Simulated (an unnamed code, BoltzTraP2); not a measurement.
# Sr2HN: deformation potentials from strained cells

Aim: how do the band edges of Sr2HN move and split under small strains? The cell was relaxed beforehand at this level; its volume lies 3.4 % under that of the starting entry.

Main program and level: unnamed code; DFT PBEsol, scalar-relativistic, plane waves, PAW.

## (1) The starting structure

Symmetry: R-3m, No. 166, trigonal system. The conventional cell has a = 3.766 Å, b = 3.766 Å, c = 18.730 Å, α = 90.00°, β = 90.00°, γ = 120.00°. Nearest to Sr lie 3 N at 2.56 Å and 3 H at 2.80 Å. H has 6 Sr at 2.80 Å nearest. Nearest to N lie 6 Sr at 2.56 Å. Farther neighbours and most contacts between anions are not listed.

As a file:

```cif
data_structure
_symmetry_space_group_name_H-M 'R-3m:H'
_symmetry_Int_Tables_number 166
_cell_length_a 3.7661
_cell_length_b 3.7661
_cell_length_c 18.7300
_cell_angle_alpha 90.000
_cell_angle_beta 90.000
_cell_angle_gamma 120.000
_cell_volume 230.07
loop_
_atom_site_label
_atom_site_type_symbol
_atom_site_symmetry_multiplicity
_atom_site_Wyckoff_symbol
_atom_site_fract_x
_atom_site_fract_y
_atom_site_fract_z
_atom_site_occupancy
Sr1 Sr 6 c 0.00000 0.00000 0.76096 1
H1 H 3 a 0.00000 0.00000 0.00000 1
N1 N 3 b 0.66667 0.33333 0.83333 1
```

## (2) Tighter thresholds

The runs that follow take small differences, which need a base closer to rest than an ordinary relaxation gives.

input.yaml

```yaml
crystal:
  lattice:
    - [1.8830673143, 1.0871894208, 6.2433252622]
    - [-1.8830673143, 1.0871894208, 6.2433252622]
    - [0.0, -2.1743788416, 6.2433252622]
  atoms:
    - { symbol: Sr, position: [0.7609611594, 0.7609611594, 0.7609611594] }
    - { symbol: Sr, position: [0.2390388406, 0.2390388406, 0.2390388406] }
    - { symbol: H, position: [1.0, 0.0, 0.0] }
    - { symbol: "N", position: [0.5, 0.5, 0.5] }
kpoints:
  mp_grid: { grid: [9, 9, 9] }
hamiltonian:
  xc: pbesol
scf:
  occupations: { method: fixed }
output:
  forces: true
  stress: true
  eigenvalues: true
relax:
  adjacent_minimum: "off"
  f_tol: 0.001
  max_steps: 60
  cell: { stress_tol: 0.01 }
```

The run is started by

```console
dft run input.yaml --threads 2 --pin off --max-ram 5120MiB --backend cpu --events-out ev --progress --plain --runs-dir out
```

Numbers of over 12 decimals in the logs are rounded to 6 here.

What it wrote:

```text
[...]
cell:  # Å, volume = 76.6899 Å³
    - [1.883067, 1.087189, 6.2433252622]
    - [-1.883067, 1.087189, 6.2433252622]
    - [0.0, -2.174379, 6.2433252622]
  atoms:
    - { symbol: Sr, position: [0.760961, 0.760961, 0.7609611594] }
    - { symbol: Sr, position: [0.2390388406, 0.2390388406, 0.2390388406] }
    - { symbol: H, position: [1.0, 5.551115123125783e-17, 0.0] }
    - { symbol: N, position: [0.5, 0.5, 0.5] }
[key lines of the parts left out:]
SCF converged after 7 iterations
Free energy (F): -7381.292606 eV
Fermi energy:    7.101892 eV
P = ⅓ Tr σ = 0.0017 GPa (0.017 kbar)
```

It took 6.4 s on 2 threads of Arm Neoverse V2, shared host; peak memory 0.39 GiB.

Little changed from the start: no atom moved by 0.005 Å and no cell edge by 0.1 %.

Numbers from this step:

```
free energy                         : -7381.2926 eV
pressure                            : 0.001685 GPa
energy per atom                     : -1845.3232 eV
volume per atom                     : 19.17 Å³
VBM k                               : 0.2222, 0.4444, -0.3333
CBM k                               : 0, 0, 0.4444
gap on the ground-state mesh        : 1.849 eV
direct gap on the ground-state mesh : 1.879 eV
```

## (3) Curvature at the band edges

Central differences along 13 directions give the curvature at each extremum. Two step lengths are used, which the caption names.

input.yaml, the sections that differ from step 2:

```yaml
scf:
  occupations: { method: gaussian, width: 0.01 }
  n_extra_bands: 10
output:
  eigenvalues: true
  eigenstates:
    kpoints:
      - [0.0, 0.0, -0.5]
      - [0.002397596, -0.002397596, -0.5]
      - [0.001384253, 0.001384253, -0.502768505]
      - [0.007949249, 0.007949249, -0.492050751]
      - [0.002674171, -0.000716542, -0.501957629]
      - [0.000716542, -0.002674171, -0.498042371]
      - [0.007316324, 0.003925611, -0.494379032]
      - [-0.003925611, -0.007316324, -0.505620968]
      [... 204 more points cut here ...]
checkpoint:
  read: start.run
  write: ck
  compress: false
  write_wavefunctions: false
  write_every: 100000
# crystal, kpoints, hamiltonian: as in step 2
# relax: removed
```

What it wrote:

```text
Warning: checkpoint.read: basis.xc_grid differs: saved 2, current 1 (points along each axis for each point of the dense box; where the key is left out runs that use forces, runs that use the stress, dielectric runs by a finite field, finite-displacement phonons, runs of phonons.displacement_patterns under a GGA or a meta-GGA, phonons by method: dfpt, dielectric runs by the response, runs on support functions, runs on [...]
[...]
--- Band table (eV; the first three rows and the last of 85) ---
  k-point 0: bands = [... 9 lower, 3.5963, 5.4897, 6.8547, 6.8547, 11.5108, 11.7820, 11.8394, 11.8394, ... 6 higher]
  k-point 1: bands = [... 9 lower, 3.6161, 5.6880, 6.8834, 6.8945, 10.9438, 11.5178, 11.9411, 11.9578, ... 6 higher]
  k-point 2: bands = [... 9 lower, 3.7891, 6.0966, 6.8335, 6.9781, 10.2888, 10.4940, 11.7989, 12.2042, ... 6 higher]
  k-point 84: bands = [... 9 lower, 3.4716, 6.4533, 6.7004, 6.9186, 9.6765, 10.7533, 11.9990, 12.2654, ... 6 higher]
[key lines of the parts left out:]
SCF converged after 6 iterations
Free energy (F): -7381.292610 eV
Fermi energy:    8.026178 eV
```

Elapsed: 8.5 s, on 2 threads; peak memory 0.41 GiB.

Numbers from this step:

```
gap                             : 1.751 eV
least direct gap at the extrema : 1.781 eV
```

Principal masses from central differences at 0.008 and 0.03 1/Å; none where several bands meet, where no mass tensor could be fitted or where the gap at the point is too small for a parabola. Band extrema:

| band | point | k1 | k2 | k3 | valleys in the zone | degeneracy | E - E_VBM (eV) | direct gap there (eV) | m1 (m_e) | m2 (m_e) | m3 (m_e) | DOS mass of one valley (m_e) | conductivity mass (m_e) | non-parabolicity (1/eV) |
| --- | --- | --- | --- | --- | --- | --- | --- | --- | --- | --- | --- | --- | --- | --- |
| conduction | L | 0 | 0 | -0.5 | 3 | 1 | 1.751 | 1.781 | 0.401 | 0.757 | 1 | 0.673 | 0.624 | - |
| conduction | T | -0.5 | -0.5 | -0.5 | 1 | 1 | 2.175 | 2.391 | 0.213 | 0.383 | 0.384 | 0.315 | 0.303 | - |
| valence | (0.27,0.5,0.73) | 0.2748 | -0.5 | -0.2748 | 6 | 1 | 0 | 2.381 | 3.36 | 3.74 | 4.53 | 3.85 | 3.82 | - |
| valence | L | 0 | 0 | -0.5 | 3 | 1 | -0.0302 | 1.781 | 1.24 | 7.13 | 19.1 | 5.53 | 3 | - |

The refined gap is 1.751 eV, 98 meV under the value on the ground-state mesh, which misses an extremum.

## (4) Strained cell: uniform, +0.5 %

Uniform scaling of the cell gives the volume potentials and the stiffness against it.

The cell differs from the one that the last finished run ended in (a 6.611 → 6.644 Å, b 6.611 → 6.644 Å, c 6.611 → 6.644 Å).

input.yaml

```yaml
crystal:
  lattice:
    - [1.8924826509, 1.0926253679, 6.2745418885]
    - [-1.8924826509, 1.0926253679, 6.2745418885]
    - [0.0, -2.1852507358, 6.2745418885]
  atoms:
    - { symbol: Sr, position: [0.7609611594, 0.7609611594, 0.7609611594] }
    - { symbol: Sr, position: [0.2390388406, 0.2390388406, 0.2390388406] }
    - { symbol: H, position: [1.0, 0.0, 0.0] }
    - { symbol: "N", position: [0.5, 0.5, 0.5] }
kpoints:
  mp_grid: { grid: [9, 9, 9] }
hamiltonian:
  xc: pbesol
scf:
  occupations: { method: gaussian, width: 0.01 }
  n_extra_bands: 7
output:
  forces: true
  stress: true
  eigenvalues: true
  eigenstates:
    kpoints:
      - [0.0, 0.0, 0.5]
      - [0.0, 0.5, 0.0]
      - [0.5, 0.0, 0.0]
      - [0.5, 0.5, 0.5]
      - [-0.274797899, 0.5, 0.274797899]
      - [-0.274797899, 0.274797899, 0.5]
      - [0.5, -0.274797899, 0.274797899]
  write_potential: true
  volumetric_format: npy
relax:
  adjacent_minimum: "off"
  f_tol: 0.002
  max_steps: 30
```

What it wrote:

```text
[...]
--- Relaxed structure (4 steps of the walk, 3 accepted, 0 SCFs on fresh bases) ---
  F+E_penalty+E_count = -7381.29018284 eV   max|allowed force component| = 1.951e-3 eV/Å
  atoms:
    - { symbol: Sr, position: [0.761370, 0.761370, 0.761370] }
    - { symbol: Sr, position: [0.238630, 0.238630, 0.238630] }
    - { symbol: H, position: [1.0, 0.0, 5.551115123125783e-17] }
    - { symbol: N, position: [0.5, 0.5, 0.5] }
[key lines of the parts left out:]
SCF converged after 6 iterations
Free energy (F): -7381.290183 eV
Fermi energy:    7.875583 eV
P = ⅓ Tr σ = -0.6606 GPa (-6.606 kbar)
```

Wall time 13 s (2 threads); peak memory 0.4 GiB.

The steps of the relaxation:

| step | energy less that of the first step (eV) | largest force component (eV/Å) |
| --- | --- | --- |
| 1 | 0.0000 | 0.0953 |
| 2 | 0.0155 | 0.4570 |
| 3 | -0.0007 | 0.0019 |
| 4 | -0.0007 | 0.0020 |

Relaxation step 2 was tried and not accepted.

The run keeps the 12 symmetry operations that it works with, so distortions that break them were not tested.

Final coordinates:

```cif
data_structure
_symmetry_space_group_name_H-M 'P 1'
_symmetry_Int_Tables_number 1
_cell_length_a 6.6442
_cell_length_b 6.6442
_cell_length_c 6.6442
_cell_angle_alpha 33.098
_cell_angle_beta 33.098
_cell_angle_gamma 33.098
_cell_volume 77.85
loop_
_atom_site_label
_atom_site_type_symbol
_atom_site_fract_x
_atom_site_fract_y
_atom_site_fract_z
_atom_site_occupancy
Sr1 Sr 0.76137 0.76137 0.76137 1
Sr2 Sr 0.23863 0.23863 0.23863 1
H3 H 0.00000 0.00000 0.00000 1
N4 N 0.50000 0.50000 0.50000 1
```

From the run's Fermi level; bands 1 to 13 are filled. Levels at the listed points:

| k1 | k2 | k3 | band 11 (eV) | band 12 (eV) | band 13 (eV) | band 14 (eV) | band 15 (eV) | band 16 (eV) |
| --- | --- | --- | --- | --- | --- | --- | --- | --- |
| 0 | 0 | 0.5 | -1.832 | -1.016 | -0.9545 | 0.837 | 1.906 | 3.766 |
| 0 | 0.5 | 0 | -1.832 | -1.016 | -0.9545 | 0.837 | 1.906 | 3.766 |
| 0.5 | 0 | 0 | -1.832 | -1.016 | -0.9545 | 0.837 | 1.906 | 3.766 |
| 0.5 | 0.5 | 0.5 | -1.603 | -1.139 | -1.139 | 1.231 | 3.856 | 3.989 |
| -0.2748 | 0.5 | 0.2748 | -1.638 | -1.288 | -0.929 | 1.458 | 1.833 | 3.303 |
| -0.2748 | 0.2748 | 0.5 | -1.638 | -1.288 | -0.929 | 1.458 | 1.833 | 3.303 |
| 0.5 | -0.2748 | 0.2748 | -1.638 | -1.288 | -0.929 | 1.458 | 1.833 | 3.303 |

The pressure is -0.66 GPa.

First to last step the energy falls by 0.001 eV; the largest move, 0.008 Å, is that of Sr1 and 1 other atom alike.

## (5) Strained cell: uniform, -0.5 %

The same strain reversed: the difference of the two runs gives the linear term.

The cell differs from the one that the last finished run ended in (a 6.644 → 6.578 Å, b 6.644 → 6.578 Å, c 6.644 → 6.578 Å).

input.yaml: that of step 4 with these lines changed.

```diff
@@ -2,5 +2,5 @@
   lattice:
-    - [1.8924826509, 1.0926253679, 6.2745418885]
-    - [-1.8924826509, 1.0926253679, 6.2745418885]
-    - [0.0, -2.1852507358, 6.2745418885]
+    - [1.8736519777, 1.0817534737, 6.2121086359]
+    - [-1.8736519777, 1.0817534737, 6.2121086359]
+    - [0.0, -2.1635069474, 6.2121086359]
   atoms:
```

What it wrote:

```text
[...]
Crystal: 4 atoms, lattice volume = 75.545 Å³
Basis set: ecut = 420 eV, 1455 PW (Γ), FFT grids on a1−a2, a2, −a2+a3, exchange–correlation on 54×90×54 points (8 copies of the dense FFT grid, shifted against one another)
Bands: 20, of which v1, the nominal top of the filled ones, is band 13 counted from 1 (12 counted from 0)
Symmetry: 12 space group operations
[...]
--- Relaxed structure (4 steps of the walk, 3 accepted, 0 SCFs on fresh bases) ---
  F+E_penalty+E_count = -7381.29007596 eV   max|allowed force component| = 1.813e-3 eV/Å
  atoms:
    - { symbol: Sr, position: [0.760568, 0.760568, 0.760568] }
    - { symbol: Sr, position: [0.239432, 0.239432, 0.239432] }
    - { symbol: H, position: [1.0, -5.551115123125783e-17, 0.0] }
    - { symbol: N, position: [0.500000, 0.500000, 0.500000] }
[key lines of the parts left out:]
SCF converged after 6 iterations
Free energy (F): -7381.290076 eV
Fermi energy:    8.180020 eV
P = ⅓ Tr σ = 0.7151 GPa (7.151 kbar)
```

The job ended after 13 s (2 threads; peak memory 0.4 GiB; 26 s of CPU time).

Step by step:

| step | energy less that of the first step (eV) | largest force component (eV/Å) |
| --- | --- | --- |
| 1 | 0.0000 | 0.0995 |
| 2 | 0.0141 | 0.4411 |
| 3 | -0.0007 | 0.0019 |
| 4 | -0.0007 | 0.0018 |

Relaxation step 2 was tried and not accepted.

The run keeps the 12 symmetry operations that it works with, so distortions that break them were not tested.

The relaxed structure:

```cif
data_structure
_symmetry_space_group_name_H-M 'P 1'
_symmetry_Int_Tables_number 1
_cell_length_a 6.5781
_cell_length_b 6.5781
_cell_length_c 6.5781
_cell_angle_alpha 33.098
_cell_angle_beta 33.098
_cell_angle_gamma 33.098
_cell_volume 75.55
loop_
_atom_site_label
_atom_site_type_symbol
_atom_site_fract_x
_atom_site_fract_y
_atom_site_fract_z
_atom_site_occupancy
Sr1 Sr 0.76057 0.76057 0.76057 1
Sr2 Sr 0.23943 0.23943 0.23943 1
H3 H 0.00000 0.00000 0.00000 1
N4 N 0.50000 0.50000 0.50000 1
```

From the run's Fermi level; bands 1 to 13 are filled. Levels at the listed points:

| k1 | k2 | k3 | band 11 (eV) | band 12 (eV) | band 13 (eV) | band 14 (eV) | band 15 (eV) | band 16 (eV) |
| --- | --- | --- | --- | --- | --- | --- | --- | --- |
| 0 | 0 | 0.5 | -1.835 | -1.019 | -0.9507 | 0.8218 | 1.956 | 3.737 |
| 0 | 0.5 | 0 | -1.835 | -1.019 | -0.9507 | 0.8218 | 1.956 | 3.737 |
| 0.5 | 0 | 0 | -1.835 | -1.019 | -0.9507 | 0.8218 | 1.956 | 3.737 |
| 0.5 | 0.5 | 0.5 | -1.609 | -1.137 | -1.137 | 1.276 | 3.909 | 4.027 |
| -0.2748 | 0.5 | 0.2748 | -1.633 | -1.305 | -0.9151 | 1.461 | 1.812 | 3.375 |
| -0.2748 | 0.2748 | 0.5 | -1.633 | -1.305 | -0.9151 | 1.461 | 1.812 | 3.375 |
| 0.5 | -0.2748 | 0.2748 | -1.633 | -1.305 | -0.9151 | 1.461 | 1.812 | 3.375 |

The pressure is 0.72 GPa.

First to last step the energy falls by 0.001 eV; the largest move, 0.007 Å, is that of Sr1 and 1 other atom alike.

## (6) Strained cell: along x, +0.5 %

A stretch along x gives the potentials and stresses for that axis.

input.yaml: that of step 5 with these lines changed.

```diff
@@ -2,5 +2,5 @@
   lattice:
-    - [1.8736519777, 1.0817534737, 6.2121086359]
-    - [-1.8736519777, 1.0817534737, 6.2121086359]
-    - [0.0, -2.1635069474, 6.2121086359]
+    - [1.8924826509, 1.0871894208, 6.2433252622]
+    - [-1.8924826509, 1.0871894208, 6.2433252622]
+    - [0.0, -2.1743788416, 6.2433252622]
   atoms:
```

What it wrote:

```text
[...]
Crystal: 4 atoms, lattice volume = 77.073 Å³
Basis set: ecut = 420 eV, 1501 PW (Γ), FFT grids on a1−a2, a2, −a2+a3, exchange–correlation on 54×90×54 points (8 copies of the dense FFT grid, shifted against one another)
Bands: 20, of which v1, the nominal top of the filled ones, is band 13 counted from 1 (12 counted from 0)
Symmetry: 4 space group operations
[...]
--- Relaxed structure (3 steps of the walk, 2 accepted, 0 SCFs on fresh bases) ---
  F+E_penalty+E_count = -7381.29196860 eV   max|allowed force component| = 8.802e-4 eV/Å
  atoms:
    - { symbol: Sr, position: [0.761076, 0.761076, 0.760980] }
    - { symbol: Sr, position: [0.238924, 0.238924, 0.239020] }
    - { symbol: H, position: [1.0, 0.0, -5.551115123125783e-17] }
    - { symbol: N, position: [0.5, 0.5, 0.5] }
[key lines of the parts left out:]
SCF converged after 6 iterations
Free energy (F): -7381.291969 eV
Fermi energy:    7.974698 eV
P = ⅓ Tr σ = -0.2518 GPa (-2.518 kbar)
```

Wall time 23 s (2 threads); peak memory 0.52 GiB; 46 s of CPU time.

No atom moved by 0.005 Å in the relaxation.

From the run's Fermi level; bands 1 to 13 are filled. Levels at the listed points:

| k1 | k2 | k3 | band 11 (eV) | band 12 (eV) | band 13 (eV) | band 14 (eV) | band 15 (eV) | band 16 (eV) |
| --- | --- | --- | --- | --- | --- | --- | --- | --- |
| 0 | 0 | 0.5 | -1.829 | -1.01 | -0.965 | 0.8406 | 1.933 | 3.754 |
| 0 | 0.5 | 0 | -1.828 | -1.016 | -0.9461 | 0.831 | 1.919 | 3.761 |
| 0.5 | 0 | 0 | -1.828 | -1.016 | -0.9461 | 0.831 | 1.919 | 3.761 |
| 0.5 | 0.5 | 0.5 | -1.595 | -1.151 | -1.128 | 1.255 | 3.868 | 3.968 |
| -0.2748 | 0.5 | 0.2748 | -1.635 | -1.294 | -0.9238 | 1.458 | 1.819 | 3.336 |
| -0.2748 | 0.2748 | 0.5 | -1.633 | -1.287 | -0.9229 | 1.457 | 1.831 | 3.332 |
| 0.5 | -0.2748 | 0.2748 | -1.635 | -1.294 | -0.9238 | 1.458 | 1.819 | 3.336 |

## (7) Strained cell: along x, -0.5 %

The opposite sign, so that central differences cancel the even orders.

input.yaml: that of step 6 with these lines changed.

```diff
@@ -2,4 +2,4 @@
   lattice:
-    - [1.8924826509, 1.0871894208, 6.2433252622]
-    - [-1.8924826509, 1.0871894208, 6.2433252622]
+    - [1.8736519777, 1.0871894208, 6.2433252622]
+    - [-1.8736519777, 1.0871894208, 6.2433252622]
     - [0.0, -2.1743788416, 6.2433252622]
```

What it wrote:

```text
[...]
Crystal: 4 atoms, lattice volume = 76.306 Å³
Basis set: ecut = 420 eV, 1489 PW (Γ), FFT grids on a1−a2, a2, −a2+a3, exchange–correlation on 54×90×54 points (8 copies of the dense FFT grid, shifted against one another)
Bands: 20, of which v1, the nominal top of the filled ones, is band 13 counted from 1 (12 counted from 0)
Symmetry: 4 space group operations
[...]
--- Relaxed structure (3 steps of the walk, 2 accepted, 0 SCFs on fresh bases) ---
  F+E_penalty+E_count = -7381.29195978 eV   max|allowed force component| = 1.088e-3 eV/Å
  atoms:
    - { symbol: Sr, position: [0.760848, 0.760848, 0.760945] }
    - { symbol: Sr, position: [0.239152, 0.239152, 0.239055] }
    - { symbol: H, position: [1.0, 5.551115123125783e-17, 0.0] }
    - { symbol: N, position: [0.500000, 0.500000, 0.500000] }
[key lines of the parts left out:]
SCF converged after 6 iterations
Free energy (F): -7381.291960 eV
Fermi energy:    8.073918 eV
P = ⅓ Tr σ = 0.2626 GPa (2.626 kbar)
```

Elapsed: 24 s, on 2 threads; peak memory 0.52 GiB.

No atom moved by 0.005 Å in the relaxation.

From the run's Fermi level; bands 1 to 13 are filled. Levels at the listed points:

| k1 | k2 | k3 | band 11 (eV) | band 12 (eV) | band 13 (eV) | band 14 (eV) | band 15 (eV) | band 16 (eV) |
| --- | --- | --- | --- | --- | --- | --- | --- | --- |
| 0 | 0 | 0.5 | -1.833 | -1.019 | -0.934 | 0.8217 | 1.933 | 3.753 |
| 0 | 0.5 | 0 | -1.834 | -1.013 | -0.9534 | 0.8311 | 1.947 | 3.746 |
| 0.5 | 0 | 0 | -1.834 | -1.013 | -0.9534 | 0.8311 | 1.947 | 3.746 |
| 0.5 | 0.5 | 0.5 | -1.612 | -1.142 | -1.12 | 1.257 | 3.901 | 3.991 |
| -0.2748 | 0.5 | 0.2748 | -1.631 | -1.294 | -0.915 | 1.464 | 1.832 | 3.346 |
| -0.2748 | 0.2748 | 0.5 | -1.633 | -1.301 | -0.916 | 1.466 | 1.819 | 3.35 |
| 0.5 | -0.2748 | 0.2748 | -1.631 | -1.294 | -0.915 | 1.464 | 1.832 | 3.346 |

## (8) Strained cell: along z, +0.5 %

A stretch along z gives the potentials and stresses for that axis.

The cell differs from the one that the last finished run ended in (a 6.608 → 6.641 Å, b 6.608 → 6.641 Å, c 6.611 → 6.641 Å).

input.yaml: that of step 7 with these lines changed.

```diff
@@ -2,5 +2,5 @@
   lattice:
-    - [1.8736519777, 1.0871894208, 6.2433252622]
-    - [-1.8736519777, 1.0871894208, 6.2433252622]
-    - [0.0, -2.1743788416, 6.2433252622]
+    - [1.8830673143, 1.0871894208, 6.2745418885]
+    - [-1.8830673143, 1.0871894208, 6.2745418885]
+    - [0.0, -2.1743788416, 6.2745418885]
   atoms:
```

What it wrote:

```text
[...]
Crystal: 4 atoms, lattice volume = 77.073 Å³
Basis set: ecut = 420 eV, 1497 PW (Γ), FFT grids on a1−a2, a2, −a2+a3, exchange–correlation on 54×90×54 points (8 copies of the dense FFT grid, shifted against one another)
Bands: 20, of which v1, the nominal top of the filled ones, is band 13 counted from 1 (12 counted from 0)
Symmetry: 12 space group operations
[...]
--- Relaxed structure (3 steps of the walk, 2 accepted, 0 SCFs on fresh bases) ---
  F+E_penalty+E_count = -7381.29222145 eV   max|allowed force component| = 5.809e-4 eV/Å
  atoms:
    - { symbol: Sr, position: [0.761202, 0.761202, 0.761202] }
    - { symbol: Sr, position: [0.238798, 0.238798, 0.238798] }
    - { symbol: H, position: [1.0, 0.0, 0.0] }
    - { symbol: N, position: [0.500000, 0.500000, 0.5] }
[key lines of the parts left out:]
SCF converged after 6 iterations
Free energy (F): -7381.292221 eV
Fermi energy:    7.975094 eV
P = ⅓ Tr σ = -0.1671 GPa (-1.671 kbar)
```

The job ended after 11 s (2 threads; peak memory 0.4 GiB; 21 s of CPU time).

From the run's Fermi level; bands 1 to 13 are filled. Levels at the listed points:

| k1 | k2 | k3 | band 11 (eV) | band 12 (eV) | band 13 (eV) | band 14 (eV) | band 15 (eV) | band 16 (eV) |
| --- | --- | --- | --- | --- | --- | --- | --- | --- |
| 0 | 0 | 0.5 | -1.839 | -1.018 | -0.9501 | 0.829 | 1.923 | 3.755 |
| 0 | 0.5 | 0 | -1.839 | -1.018 | -0.9501 | 0.829 | 1.923 | 3.755 |
| 0.5 | 0 | 0 | -1.839 | -1.018 | -0.9501 | 0.829 | 1.923 | 3.755 |
| 0.5 | 0.5 | 0.5 | -1.621 | -1.132 | -1.132 | 1.232 | 3.888 | 4.012 |
| -0.2748 | 0.5 | 0.2748 | -1.637 | -1.294 | -0.9223 | 1.464 | 1.837 | 3.314 |
| -0.2748 | 0.2748 | 0.5 | -1.637 | -1.294 | -0.9223 | 1.464 | 1.837 | 3.314 |
| 0.5 | -0.2748 | 0.2748 | -1.637 | -1.294 | -0.9223 | 1.464 | 1.837 | 3.314 |

[end of part 1 of 2]

[Launcher and loader lines and one remark on files are left out of these logs.]

[Logs are printed without paths, hosts, clocks, repeated set-up lines and the standing remarks that a program may print on its own settings, such as how far it seeks lower states.]

[Hosts, paths, dates, database ids (printed as entryN), source tags and the programs' standing remarks are cut or masked in the printed files.]
